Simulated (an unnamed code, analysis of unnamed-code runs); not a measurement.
```xyz
35
Lattice="-4.013 6.951 0.000 -12.040 0.000 0.000 -2.007 1.159 6.689" Properties=species:S:1:pos:R:3 pbc="T T T" subject="Does the charge change how O moves in LaOF (R-3m)?" method="plane-wave PAW DFT, PBEsol; nudged elastic band between two relaxed defect structures (and 2 further levels or steps)" program="unnamed code and analysis of the unnamed code runs 0.2.0" settings_of_one_run="cutoff 420 eV, 1×1×1 k-mesh, hop length ideal 2.90756 Å, images 5, climbing True, optimiser quadratic models, initial path idpp, NEB f tol 0.03 eV/Å" cost="2 runs, 5.7 min in all on 4 threads of Arm Neoverse V1, shared host (the runs of this entry)" notes="One k-point samples the zone, so gaps and level spacings can miss the band edges. The program’s warnings: symmetry auto disabled. Limits: sampling at the zone centre alone can move energies of charged and open-shell states by tenths of an eV or more in cells of this size; periodic copies of the defect are only 7.1 Å apart; spin–orbit coupling, which can matter with heavy atoms, is left out." barrier_at_charge_plus_2="0.56 eV" barrier_at_charge_0="1.53 eV"
La   -1.988    1.163    1.499
La   -6.036    3.468    5.193
O    -3.994    2.336    5.814
O    -4.022    2.304    0.869
F    -1.972    1.168    4.074
F    -6.022    3.465    2.618
La   -5.997    1.160    1.505
La  -10.050    3.406    5.197
O    -8.027    2.313    5.821
O    -8.034    2.325    0.858
F    -6.012    1.124    4.125
F   -10.037    3.465    2.603
La  -10.024    1.154    1.496
La  -14.050    3.480    5.180
O   -12.038    2.309    5.816
O   -12.048    2.308    0.871
F   -10.057    1.110    4.031
F   -14.048    3.483    2.587
La   -4.002    4.634    1.502
La   -7.988    6.984    5.183
O    -6.006    5.805    5.815
O    -6.069    5.760    0.844
F    -4.012    4.626    4.097
F    -8.016    6.971    2.605
La   -8.021    4.636    1.589
La  -12.092    6.967    5.178
O    -9.997    5.759    0.851
F    -8.065    4.655    4.144
F   -12.025    6.955    2.576
La  -12.015    4.632    1.510
La  -16.063    6.938    5.184
O   -14.034    5.801    5.825
O   -14.054    5.771    0.874
F   -12.019    4.635    4.113
F   -16.076    6.931    2.567
```

[Logs are printed without paths, hosts, clocks, repeated set-up lines and the standing remarks that a program may print on its own settings, such as how far it seeks lower states.]

[Hosts, paths, dates, database ids (printed as entryN), source tags and the programs' standing remarks are cut or masked in the printed files.]
